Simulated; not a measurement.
# Angle-resolved view of the (100) face of bcc Ta (8-atom slab)

Wanted: the bands by layer, the work function or ionisation potential, and valence spectra of the (100) face of bcc Ta (8-atom slab).

Main program and level: unnamed code; DFT, PBE, plane-wave PAW, default files, scalar-relativistic, in the first sound run; inputs show where later runs differ.

**1. The starting structure**

The structure is cubic, space group Im-3m (No. 229). Conventional cell: a = 3.303 Å, b = 3.303 Å, c = 3.303 Å, α = 90.00°, β = 90.00°, γ = 90.00°. Ta has 8 Ta at 2.86 Å nearest.

**2. The crystal that the slab is cut from**

The crystal itself, as given and without relaxation, is the reference for what the surface changes.

Input file input.yaml:

```yaml
crystal:
  lattice:
    - [-1.65128, 1.65128, 1.65128]
    - [1.65128, -1.65128, 1.65128]
    - [1.65128, 1.65128, -1.65128]
  atoms:
    - { symbol: Ta, position: [0.0, 0.0, 0.0] }
kpoints:
  mp_grid: { grid: [16, 16, 16] }
scf:
  occupations: { method: fermi_dirac, width: 0.05 }
  n_extra_bands: 12
hamiltonian:
  xc: pbe
  pseudopotentials: { kind: paw }
output:
  forces: true
  stress: true
  efg: { contact_densities: true }
  dos:
    projected: true
    de: 0.05
    e_range: [-30, 12]
    nscf_kmesh: { grid: [24, 24, 24] }
```

Started as:

```bash
> dft run input.yaml --threads 4 --pin off --max-ram 8192MiB --backend cpu --events-out ev --progress --plain --runs-dir out
```

Numbers of over 12 decimals in the logs are rounded to 6 here.

What it wrote:

```text
scf.n_extra_bands = 12 over 7 filled bands (N_el = 13.0): the run solves 19 bands
Ta: output.efg is read without spin–orbit coupling, which moves field gradients at and beside such atoms by some per cent and up to a factor of two; PAW files take it under magnetization.noncollinear and magnetization.spin_orbit
Engine: dft, aarch64-unknown-linux-gnu
Pseudopotentials: kind: paw
Pseudopotential: Ta, paw, valence charge 13, recommended cutoff 420 eV (normal), Ta.paw
Functional definition: PBE
  parameter kappa = 0.804
  parameter beta = 0.066725
  exchange = pbe_x(kappa = kappa, mu = beta*pi^2/3)
  correlation = pbe_c(beta = beta)
Crystal: 1 atoms, lattice volume = 18.010 Å³
Basis set: ecut = 420 eV, 369 PW (Γ), exchange–correlation on 40×40×40 points (8 copies of the dense FFT grid, shifted against one another)
Bands: 19, of which v1, the nominal top of the filled ones, is band 7 counted from 1 (6 counted from 0)
Symmetry: 48 space group operations
Space group: Im-3m (ITA 229), of the structure as read, at distance tolerance 2.6e-5 Å
k-points: 145 of 4096
Non-local potential: Ta, projectors of the file, l = 0: 3, l = 1: 2, l = 2: 2, l = 3: 1
PAW form: soft (Blöchl's): semilocal exchange-correlation on the pseudo side does not see the compensation charge
PAW one-centre angular grid: Ta, 590 points (default); XC on 64 Gauss nodes
Initial density: superposition of atomic densities (neutral atoms: chi_scale 0, normalization atom), corrected by the library's trained network
Initial wavefunctions: pseudopotential atomic-orbital guess
Functional: x = pbe(κ = 0.804, μ = 0.219515), c = pbe(β = 0.066725)
SCF iter   1: F=—  HF=-9932.250789 eV  |F-HF|=—  |Δ(HF+E_count)|=         —  Δρ=2.16e-3  dr2=2.61e-4  ethr=1.77e-3  ⟨swp⟩=5.8  Hψ=13364  notcnv=0  defer=454
preconditioner: auto → none  [metal: Δε(μ)=0.002 eV  Ē_g=20.012 eV  σ=0.050 eV  W_gap=0.01  n_scr=0 (ndim 8)  ℏωp=19.6 eV  f_vac=0.000  D(μ)=1.57/eV (n_scr^D=18)]
SCF iter   2: F=—  HF=-9932.250581 eV  |F-HF|=—  |Δ(HF+E_count)|=   2.08e-4  Δρ=1.14e-3  dr2=1.05e-4  ethr=2.01e-6  ⟨swp⟩=2.1  Hψ=4761  notcnv=0  defer=538
SCF iter   3: F=—  HF=-9932.250636 eV  |F-HF|=—  |Δ(HF+E_count)|=   5.45e-5  Δρ=4.19e-4  dr2=1.07e-5  ethr=8.05e-7  ⟨swp⟩=1.3  Hψ=2093  notcnv=0  defer=538
SCF iter   4: F=—  HF=-9932.250649 eV  |F-HF|=—  |Δ(HF+E_count)|=   1.27e-5  Δρ=5.20e-5  dr2=3.34e-7  ethr=8.20e-8  ⟨swp⟩=1.9  Hψ=2312  notcnv=0  defer=538
iter 5 did not close the SCF: its close was put off for the readings that it lacked (scf_convergence_deferred on its scf_iter line)
SCF iter   5: F=-9932.250648 eV  HF=-9932.250648 eV  |F-HF|=3.81e-8  |Δ(HF+E_count)|=   9.87e-8  Δρ=2.20e-5  dr2=6.51e-8  ethr=2.57e-9  ⟨swp⟩=1.0  Hψ=1961  notcnv=0  defer=538
SCF iter   6: F=-9932.250648 eV  HF=-9932.250648 eV  |F-HF|=1.69e-9  |Δ(HF+E_count)|=   2.64e-8  Δρ=4.35e-6  dr2=2.81e-9  ethr=5.01e-10  ⟨swp⟩=7.2  Hψ=11730  notcnv=0
SCF 1 converged in 6 iterations: F = -9932.250648 eV  dr2 = 2.81e-9
  greatest PAW one-centre occupation: 0.999 electrons in one spin orbital (limit 2), on the Ta atom at site 0 (counted from 0), in its partial waves of l = 0
NSCF: frozen V_eff on 413 k-points
SCF converged after 6 iterations
Free energy (F): -9932.250648 eV
Harris-Foulkes:  -9932.250648 eV  (|F-HF|=1.69e-9)
Internal energy: -9932.237949 eV  (E = F + TS)
E sigma→0 (E₀):  -9932.244299 eV
Entropy (-TS):   -0.012700 eV (-12.700 meV/atom)
Fermi energy:    18.627549 eV
--- Per-component energies (eV) ---
  E_band       = -103.328183
  E_kinetic    = 366.183717
  E_local      = -547.334280  (includes V_loc(G=0)·N_el)
  E_nonlocal   = 14.881875
  E_hartree    = 190.080017
  E_xc         = -218.548593
  E_vxc        = -204.166910  (∫ρ·V_xc dr)
  E_paw        = -8396.689403  (= ΣΔE_a)
  E_vpaw       = -113.051662  (= ΣTr[D̂ρ^β])
  E_aug_tail   = 0.000163  (compensation charges beyond the density's cutoff)
  E_ewald      = -1340.811443
  E_smearing   = -0.012700  (= −TS)
  E_closure    = 0.000000  (closes the sum)
  Σ components = -9932.250648   (vs F -9932.250648, Δ=0.00e0)
--- Forces (eV/Å), atoms counted from 1 ---
  atom   1  Ta     0.00000000     0.00000000     0.00000000
  max |Σ_I F_I| component: 6.37e-32 eV/Å
--- Stress (GPa, compression-positive) ---
        3.292613      -0.000000       0.000000
        0.000000       3.292613       0.000000
       -0.000000      -0.000000       3.292613
  P = ⅓ Tr σ = 3.2926 GPa (32.926 kbar)
--- PAW observables at the nuclei: V_zz in 10²¹ V/m², potentials from the cell's mean, atoms counted from 1 ---
  atom   1  Ta V_zz =    +0.000000   η = 0.0000   by run symmetry: forbidden
            electrostatic potential = -14501.667123 V   contact ρ = 8154559.152653 e/Å³
--- Band table (eV; the first three rows and the last of 145) ---
  k-point 0: bands = [... 3 lower, -14.3848, 10.7428, 19.3745, 19.3745, 19.3745, 22.6497, 22.6497, 33.2636, ... 8 higher]
  k-point 1: bands = [... 3 lower, -14.3850, 10.9167, 19.2606, 19.3416, 19.5459, 22.4636, 22.6499, 33.4207, ... 8 higher]
  k-point 2: bands = [... 3 lower, -14.3858, 11.4157, 18.9535, 19.1951, 20.0532, 22.1130, 22.6624, 33.7960, ... 8 higher]
  k-point 144: bands = [... 3 lower, -15.2051, 14.8361, 14.8361, 25.4810, 25.4810, 25.4810, 27.2506, 27.2506, ... 8 higher]
```

Elapsed: 2.6 s, on 4 threads of Arm Neoverse V2, shared host; peak memory 0.35 GiB; 6.9 s of CPU time.

Numbers from this step:

| Item | Value |
| --- | --- |
| free energy | -9932.2506 eV |
| energy at zero smearing | -9932.2443 eV |
| smearing term TS | 0.01270 eV |
| Fermi energy | 18.63 eV |
| symmetry operations | 48 |
| pressure | 3.293 GPa |
| zero of energy | Fermi level |
| share of occupied states in no projected shell | 0.0176 of the occupied states in the window |
| DOS at the Fermi level | 1.308 states/eV/cell |

The spectra weight each projected shell by its atomic cross section (Dirac–Hartree–Slater) and angular factor, for unpolarised light with the analyser at 45° from the beam. Broadening, on top of any smearing of the DOS itself: a Gaussian of 0.3 eV and a Lorentzian of 0.2 eV plus 0.05 times the binding energy (full widths), Fermi edge at 300 K. The files freeze Ta 4f, so the spectra stop above those lines. Curves are cut 10 eV under the photon energy, above any shell that the free atom's threshold puts out of reach, or at the lower edge of the window: 9.3 eV at 21.2 eV, 9.3 eV at 60 eV, 9.3 eV at 150 eV, 9.3 eV at 1486.7 eV and 9.3 eV at 5950 eV. Dipole terms alone, which is rough above 3 keV; no background, satellites or final-state effects.

Share of each shell in the spectrum's area (%), by photon energy:

| shell | 21.2 eV | 60 eV | 150 eV | 1486.7 eV | 5950 eV |
| --- | --- | --- | --- | --- | --- |
| Ta 6s | 0.1 | 0.6 | 10.3 | 3.3 | 8.3 |
| Ta 5d | 99.7 | 99.3 | 88.9 | 96.5 | 91.1 |

Cross sections used, in Mb an electron:

| shell | 21.2 eV | 60 eV | 150 eV | 1486.7 eV | 5950 eV |
| --- | --- | --- | --- | --- | --- |
| Ta 6s | 0.025 | 0.013 | 0.0056 | 2.3e-4 | 2.0e-5 |
| Ta 5d | 5.2 | 0.43 | 0.0093 | 0.0012 | 4.0e-5 |

At this lattice the functional leaves a pressure of 3.3 GPa, which widens the bands against the functional's own equilibrium. At the Fermi level the DOS is 1.31 states/eV a cell, and on the broadened curves Ta 5d holds 85 % of the total there.

**3. Relaxation**

System of this step: Ta. The cell holds 8 atoms: 8 Ta. Its edges and angles: a = 3.303 Å, b = 3.303 Å, c = 25.559 Å, α = 90.0°, β = 90.0°, γ = 90.0°. It derives from Ta. How the cell was made: stoichiometric; both faces alike. Regions: L1, 1 atom (1 Ta); L2, 1 atom (1 Ta); L3, 1 atom (1 Ta); mid, 2 atoms (2 Ta); rest, 3 atoms (3 Ta). Vacuum lies along c.

The cut or typed positions aren't at rest, and spectra shift with geometry, so the relaxation comes first. 2 atoms are held to stand for the bulk.

Input file input.yaml:

```yaml
crystal:
  lattice:
    - [3.30256, 0.0, 0.0]
    - [0.0, 3.30256, 0.0]
    - [0.0, 0.0, 25.55896]
  atoms:
    - { symbol: Ta, position: [1.0, 1.0, 0.726123442] }
    - { symbol: Ta, position: [0.5, 0.5, 0.661516744] }
    - { symbol: Ta, position: [1.0, 1.0, 0.596910046] }
    - { symbol: Ta, position: [0.5, 0.5, 0.532303349] }
    - { symbol: Ta, position: [1.0, 1.0, 0.467696651] }
    - { symbol: Ta, position: [0.5, 0.5, 0.403089954] }
    - { symbol: Ta, position: [1.0, 1.0, 0.338483256] }
    - { symbol: Ta, position: [0.5, 0.5, 0.273876558] }
kpoints:
  mp_grid: { grid: [10, 10, 1] }
scf:
  occupations: { method: fermi_dirac, width: 0.05 }
  n_extra_bands: 8
hamiltonian:
  xc: pbe
  pseudopotentials: { kind: paw }
output:
  forces: true
  write_potential: true
  volumetric_format: []
relax:
  f_tol: 0.03
  max_steps: 45
  constraints: [{ sites: [3, 4] }]
```

What it wrote:

```text
[...]
Crystal: 8 atoms, lattice volume = 278.769 Å³
Basis set: ecut = 420 eV, 5549 PW (Γ), exchange–correlation on 48×48×360 points (8 copies of the dense FFT grid, shifted against one another)
Bands: 60, of which v1, the nominal top of the filled ones, is band 52 counted from 1 (51 counted from 0)
Symmetry: 16 space group operations
[...]
k-points: 21 of 100
[...]
SCF iter   1: F=—  HF=-79454.559930 eV  |F-HF|=—  |Δ(HF+E_count)|=         —  Δρ=1.06e-2  dr2=1.03e1  ethr=1.77e-3  ⟨swp⟩=9.5  Hψ=5976  notcnv=0  defer=1
[...]
SCF iter   7: F=-79454.362793 eV  HF=-79454.362794 eV  |F-HF|=2.56e-7  |Δ(HF+E_count)|=   1.03e-6  Δρ=9.02e-6  dr2=6.30e-7  ethr=2.16e-8  ⟨swp⟩=13.9  Hψ=11903  notcnv=0
SCF 1 converged in 7 iterations: F = -79454.362793 eV  dr2 = 6.30e-7
[...]
relax step   1: F+E_penalty+E_count = -79454.36279330 eV  Δ(F+E_penalty+E_count) = +0.000e0 eV  max|allowed force component| = 1.254e0 eV/Å  Δτ_max = 0.0000 Å  (7 SCF iters, dr2 threshold 2.25e-5 eV, accepted)
[...]
SCF iter   1: F=—  HF=-79455.317555 eV  |F-HF|=—  |Δ(HF+E_count)|=         —  Δρ=2.69e-2  dr2=3.21e1  ethr=3.10e-3  ⟨swp⟩=9.0  Hψ=4122  notcnv=0
[...]
SCF iter   6: F=-79454.308571 eV  HF=-79454.308627 eV  |F-HF|=5.54e-5  |Δ(HF+E_count)|=   1.17e-5  Δρ=6.05e-5  dr2=6.77e-5  ethr=9.44e-8  ⟨swp⟩=12.7  Hψ=13319  notcnv=0
SCF 2 converged in 6 iterations: F = -79454.308571 eV  dr2 = 6.77e-5
[...]
relax step   2: F+E_penalty+E_count = -79454.30857142 eV  Δ(F+E_penalty+E_count) = +5.422e-2 eV  max|allowed force component| = 1.785e0 eV/Å  Δτ_max = 0.1947 Å  (6 SCF iters, dr2 threshold 9.82e-5 eV, rejected (line search))
SCF iter   1: F=—  HF=-79454.987665 eV  |F-HF|=—  |Δ(HF+E_count)|=         —  Δρ=1.58e-2  dr2=1.15e1  ethr=3.10e-3  ⟨swp⟩=5.7  Hψ=2942  notcnv=0  defer=5
[...]
SCF iter   9: F=-79454.636855 eV  HF=-79454.636855 eV  |F-HF|=3.70e-9  |Δ(HF+E_count)|=   2.06e-8  Δρ=1.34e-6  dr2=1.38e-8  ethr=9.62e-11  ⟨swp⟩=11.4  Hψ=9644  notcnv=0
SCF 3 converged in 9 iterations: F = -79454.636855 eV  dr2 = 1.38e-8
relax step   3: F+E_penalty+E_count = -79454.63685538 eV  Δ(F+E_penalty+E_count) = -2.741e-1 eV  max|allowed force component| = 1.599e-1 eV/Å  Δτ_max = 0.0967 Å  (9 SCF iters, accepted)
[...]
relax step   4: F+E_penalty+E_count = -79454.64024471 eV  Δ(F+E_penalty+E_count) = -3.389e-3 eV  max|allowed force component| = 6.288e-2 eV/Å  Δτ_max = 0.0181 Å  (6 SCF iters, dr2 threshold 1.60e-6 eV, accepted)
SCF iter   1: F=—  HF=-79454.641253 eV  |F-HF|=—  |Δ(HF+E_count)|=         —  Δρ=7.37e-4  dr2=7.96e-3  ethr=2.23e-4  ⟨swp⟩=2.3  Hψ=1785  notcnv=0  defer=4
[...]
SCF iter   6: F=-79454.640871 eV  HF=-79454.640871 eV  |F-HF|=1.61e-8  |Δ(HF+E_count)|=   1.48e-8  Δρ=1.72e-6  dr2=3.18e-8  ethr=9.62e-11  ⟨swp⟩=11.9  Hψ=10114  notcnv=0
SCF 5 converged in 6 iterations: F = -79454.640871 eV  dr2 = 3.18e-8
relax step   5: F+E_penalty+E_count = -79454.64087052 eV  Δ(F+E_penalty+E_count) = -6.258e-4 eV  max|allowed force component| = 5.747e-3 eV/Å  Δτ_max = 0.0096 Å  (6 SCF iters, accepted)
NSCF: frozen V_eff on 21 k-points
the band table was solved once a step of the walk had ended and its energy, with any forces and stress, was formed, with the checks that follow a solve (6091 applications of the Hamiltonian). They found nothing against the state; the energy, forces and stress were not computed again (output.eigenvalues in the input reference)
WARN: The output density's exchange-correlation potential varies sharply where the density is thin. Do not read a vacuum level from v_tot or v_xc, or from such a field of the output density. On a cell that repeats whose density bears no net charge and no dipole along the vacuum's axis use v_es (v_loc + v_h of the components); under efield.dipole_correction with no amplitude use v_es + v_field, which holds any externa [...]
SCF converged after 6 iterations
Free energy (F): -79454.640871 eV
[...]
Internal energy: -79454.580395 eV  (E = F + TS)
E sigma→0 (E₀):  -79454.610633 eV
Entropy (-TS):   -0.060475 eV (-7.559 meV/atom)
Fermi energy:    7.992027 eV
[...]
--- Forces (eV/Å), atoms counted from 1 ---
  atom   1  Ta     0.00000000    -0.00000000    -0.00256747
  atom   2  Ta    -0.00000000     0.00000000    -0.00126864
  atom   3  Ta    -0.00000000     0.00000000    -0.00574655
  atom   4  Ta    -0.00000000    -0.00000000    -0.13723940
  atom   5  Ta     0.00000000     0.00000000     0.13723940
  atom   6  Ta    -0.00000000    -0.00000000     0.00574655
  atom   7  Ta     0.00000000     0.00000000     0.00126864
  atom   8  Ta     0.00000000     0.00000000     0.00256747
  max |Σ_I F_I| component: 1.04e-17 eV/Å
--- Band table (eV; the first three rows and the last of 21) ---
  k-point 0: bands = [... 48 lower, 8.6105, 8.6132, 8.6132, 8.6293, 8.7171, 8.7292, 8.7292, 8.9223, ... 4 higher]
  k-point 1: bands = [... 48 lower, 8.1151, 8.3323, 8.4102, 8.4241, 8.5353, 8.8619, 8.9221, 8.9343, ... 4 higher]
  k-point 2: bands = [... 48 lower, 7.7095, 7.7800, 7.9913, 8.2369, 8.4094, 8.4976, 8.7185, 9.3032, ... 4 higher]
  k-point 20: bands = [... 48 lower, 7.0872, 7.0872, 7.8196, 7.8196, 8.8477, 8.8477, 10.2131, 10.2131, ... 4 higher]
--- Relaxed structure (5 steps of the walk, 4 accepted, 0 SCFs on fresh bases) ---
  F+E_penalty+E_count = -79454.64087052 eV   max|allowed force component| = 5.747e-3 eV/Å
  atoms:
    - { symbol: Ta, position: [1.000000, 1.000000, 0.722007] }
    - { symbol: Ta, position: [0.500000, 0.500000, 0.664711] }
    - { symbol: Ta, position: [1.000000, 1.000000, 0.599263] }
    - { symbol: Ta, position: [0.500000, 0.500000, 0.532303] }
    - { symbol: Ta, position: [1.000000, 1.000000, 0.467697] }
    - { symbol: Ta, position: [0.500000, 0.500000, 0.400737] }
    - { symbol: Ta, position: [1.000000, 1.000000, 0.335289] }
    - { symbol: Ta, position: [0.500000, 0.500000, 0.277993] }
```

Wall time 19 s (4 threads); peak memory 0.82 GiB.

Relaxation path:

| step | energy less that of the first step (eV) | largest force component (eV/Å) |
| --- | --- | --- |
| 1 | 0.0000 | 1.2536 |
| 2 | 0.0542 | 1.7852 |
| 3 | -0.2741 | 0.1599 |
| 4 | -0.2775 | 0.0629 |
| 5 | -0.2781 | 0.0057 |

Relaxation step 2 was tried and not accepted.

Forces are held to the 16 operations that the run works with; a distortion that breaks them can't arise in this run.

The atoms that moved most (Å):

| atom | dx | dy | dz | length |
| --- | --- | --- | --- | --- |
| Ta8 | 0.000 | 0.000 | 0.105 | 0.105 |
| Ta1 | 0.000 | 0.000 | -0.105 | 0.105 |
| Ta2 | 0.000 | 0.000 | 0.082 | 0.082 |
| Ta7 | 0.000 | 0.000 | -0.082 | 0.082 |
| Ta3 | 0.000 | 0.000 | 0.060 | 0.060 |
| Ta6 | 0.000 | 0.000 | -0.060 | 0.060 |

Numbers from this step:

- free energy: -79454.6409 eV
- energy at zero smearing: -79454.6106 eV
- smearing term TS: 0.06048 eV
- Fermi energy: 7.992 eV
- symmetry operations: 16
- work function, upper face: 3.841 eV
- work function, lower face: 3.841 eV

The relaxation ends 35 meV an atom lower, with a largest force component of 0.0057 eV/Å on the free atoms.

[end of part 1 of 5]

[Logs are printed without paths, hosts, clocks, repeated set-up lines and the standing remarks that a program may print on its own settings, such as how far it seeks lower states.]

[Hosts, paths, dates, database ids (printed as entryN), source tags and the programs' standing remarks are cut or masked in the printed files.]

[Maps of the electrostatic potential energy from the program leave out the sawtooth potential of an applied field or a dipole correction, so their vacuum need not be flat; work functions include it.]
